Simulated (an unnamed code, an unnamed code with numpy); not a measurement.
# Calculated records

```cif
data_cao
_symmetry_space_group_name_H-M 'Fm-3m'
_symmetry_Int_Tables_number 225
_cell_length_a 4.8130
_cell_length_b 4.8130
_cell_length_c 4.8130
_cell_angle_alpha 90.000
_cell_angle_beta 90.000
_cell_angle_gamma 90.000
_cell_volume 111.49
loop_
_atom_site_label
_atom_site_type_symbol
_atom_site_symmetry_multiplicity
_atom_site_Wyckoff_symbol
_atom_site_fract_x
_atom_site_fract_y
_atom_site_fract_z
_atom_site_occupancy
Ca1 Ca 4 a 0.00000 0.00000 0.00000 1
O1 O 4 b 0.50000 0.00000 0.00000 1
_calc_subject 'Band extrema and thermoelectric coefficients of CaO (Lime)'
_calc_method 'DFT PBE, scalar-relativistic, plane waves, PAW; PAW set soft_1'
_calc_program 'unnamed code and the unnamed code with numpy post-processing'
_calc_settings_of_one_run 'cutoff 420 eV, 8×8×8 k-mesh, Gaussian occupations, smearing width 0.01 eV, PAW set soft 1'
_calc_cost '4 runs, 2.2 s in all on 4 threads of Arm Neoverse V2, shared host (the runs of this entry)'
_calc_notes 'Semilocal functionals usually give gaps that are too small, and light masses that are too light along with them. The cell is held at the given size, where this functional leaves a pressure of 1.2 GPa; gaps, masses and elastic constants belong to that cell. Without spin–orbit coupling the valence top is threefold; the coupling would split off one band and change the heavy-hole masses.'
_calc_gap '3.655 eV, indirect'
_calc_valence_band_maximum 'Γ'
_calc_conduction_band_minimum 'X'
_calc_electron_masses_m '0.439, 0.439, 1.42'
_calc_electron_valleys '3'
_calc_hole_masses_along_100_from_the_top_branch_down_m '2.86, 2.86, 0.352'
_calc_hole_masses_along_111_from_the_top_branch_down_m '1.34, 1.34, 0.488'
_calc_seebeck_coefficient_at_300_k_n_type_1e19_cm_minus3_x_y_z '-335, -335, -335 µV/K'
_calc_seebeck_coefficient_at_300_k_p_type_1e19_cm_minus3_x_y_z '460, 460, 460 µV/K'
```

[Launcher and loader lines and one remark on files are left out of these logs.]

[Logs are printed without paths, hosts, clocks, repeated set-up lines and the standing remarks that a program may print on its own settings, such as how far it seeks lower states.]

[Hosts, paths, dates, database ids (printed as entryN), source tags and the programs' standing remarks are cut or masked in the printed files.]
